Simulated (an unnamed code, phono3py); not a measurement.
# Calculated records

```cif
data_caf2
_symmetry_space_group_name_H-M 'Fm-3m'
_symmetry_Int_Tables_number 225
_cell_length_a 5.3260
_cell_length_b 5.3260
_cell_length_c 5.3260
_cell_angle_alpha 90.000
_cell_angle_beta 90.000
_cell_angle_gamma 90.000
_cell_volume 151.08
loop_
_atom_site_label
_atom_site_type_symbol
_atom_site_symmetry_multiplicity
_atom_site_Wyckoff_symbol
_atom_site_fract_x
_atom_site_fract_y
_atom_site_fract_z
_atom_site_occupancy
Ca1 Ca 4 a 0.00000 0.00000 0.00000 1
F1 F 8 c 0.25000 0.75000 0.75000 1
_calc_subject 'CaF2 (Fluorite, Fm-3m): solver, mesh and scattering choices in phono3py'
_calc_method 'DFT LDA, scalar-relativistic, plane waves, PAW; phono3py on the unnamed code's force constants (and 1 further level or step)'
_calc_program 'phono3py 4.10.0 and the unnamed code'
_calc_settings_of_one_run 'third order supercell 3×3×3, 6×6×6 supercell, pair cutoff 2.813 Å, dipole term on, q-mesh of the transport sums 21×21×21, isotopes natural, solver RTA, delta function tetrahedron'
_calc_cost '20 runs, 53 min in all on 16 threads of Arm Neoverse N1, shared host (the runs of this entry)'
_calc_notes 'The last step of the mesh series (23 to 29) moves κ at 300 K by +1.2 %, while the coarsest mesh gives 75 % of the densest value. A measured thermal conductivity near room temperature is 9.76 W/m/K (arXiv:1611.05481); the calculated 14.7 W/m/K differs by +50 %. The relaxed cell is 7 % smaller in volume than the database cell, which stiffens most phonons and usually raises κ; no run here tested that. Four-phonon, defect and boundary scattering, which are left out, would lower the calculated value; thermal expansion is left out too.'
_calc_kappa_at_300_k_rta_natural_isotopes_mesh_21x21x21 '14.4 W/m/K'
_calc_kappa_at_300_k_rta_pure_mesh_21x21x21 '14.6 W/m/K'
_calc_kappa_at_300_k_lbte_mesh_15x15x15 '14.7 W/m/K'
_calc_kappa_at_300_k_with_coherences_mesh_21x21x21 '14.9 W/m/K'
_calc_kappa_at_300_k_no_dipole_term_mesh_21x21x21 '14.6 W/m/K'
```

[Logs are printed without paths, hosts, clocks, repeated set-up lines and the standing remarks that a program may print on its own settings, such as how far it seeks lower states.]

[Hosts, paths, dates, database ids (printed as entryN), source tags and the programs' standing remarks are cut or masked in the printed files.]

[A step with changed settings may run another functional than the one named; its input shows which.]
